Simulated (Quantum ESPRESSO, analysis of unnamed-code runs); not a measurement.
Computed results, one entry a study.

**A hop of O in Al2O3 (R-3c), charge 0 (Quantum ESPRESSO)**

The cell holds 79 atoms: 32 Al and 47 O. Cell: a = 10.279 Å, b = 10.279 Å, c = 10.279 Å, α = 55.4°, β = 55.4°, γ = 55.4°. It derives from Al2O3 (space group R-3c). Nearest the centre at fractional (0.701, 0.125, 0.548): O79 at 1.25 Å, Al53 at 1.53 Å, Al52 at 1.53 Å, O16 at 2.18 Å, Al61 at 2.24 Å, Al41 at 2.32 Å, O57 at 2.35 Å, O45 at 2.36 Å.

| Property | Result |
| --- | --- |
| method | Quantum ESPRESSO plane-wave DFT, PBEsol, GBRV 1.5 PBEsol potentials; relaxation of all atoms of a defect supercell (and 1 further level or step) |
| program | Quantum ESPRESSO 7.5 |
| settings of one run | cutoff 489.805 eV, 193 bands, potential files Al: al_pbesol_v1.uspp.F.UPF, O: o_pbesol_v1.2.uspp.F.UPF, valence Al: 3.0, O: 6.0 e, potential kinds Al: us, O: us, k points zone centre |
| cost | 3 runs, 24 min in all on 4 MPI ranks of Arm Neoverse V1, shared host (the runs of this entry) |
| notes | The program’s warnings: negative rho. |
| barrier forward | 3.40 eV |
| barrier backward | 3.40 eV |
| end less start | 0.00 eV |
| hop length | 2.49 Å |
| band iterations, as the log counts them | 10 |

The top of the band lies 3.40 eV above the start and 3.40 eV above the end, which are alike in energy and neighbours. With an assumed prefactor of 1e13 per second it gives one hop a second along this one path at about 1320 K; whether such hops link up through the crystal wasn't checked.

[Hosts, paths, dates, database ids (printed as entryN), source tags and the programs' standing remarks are cut or masked in the printed files.]
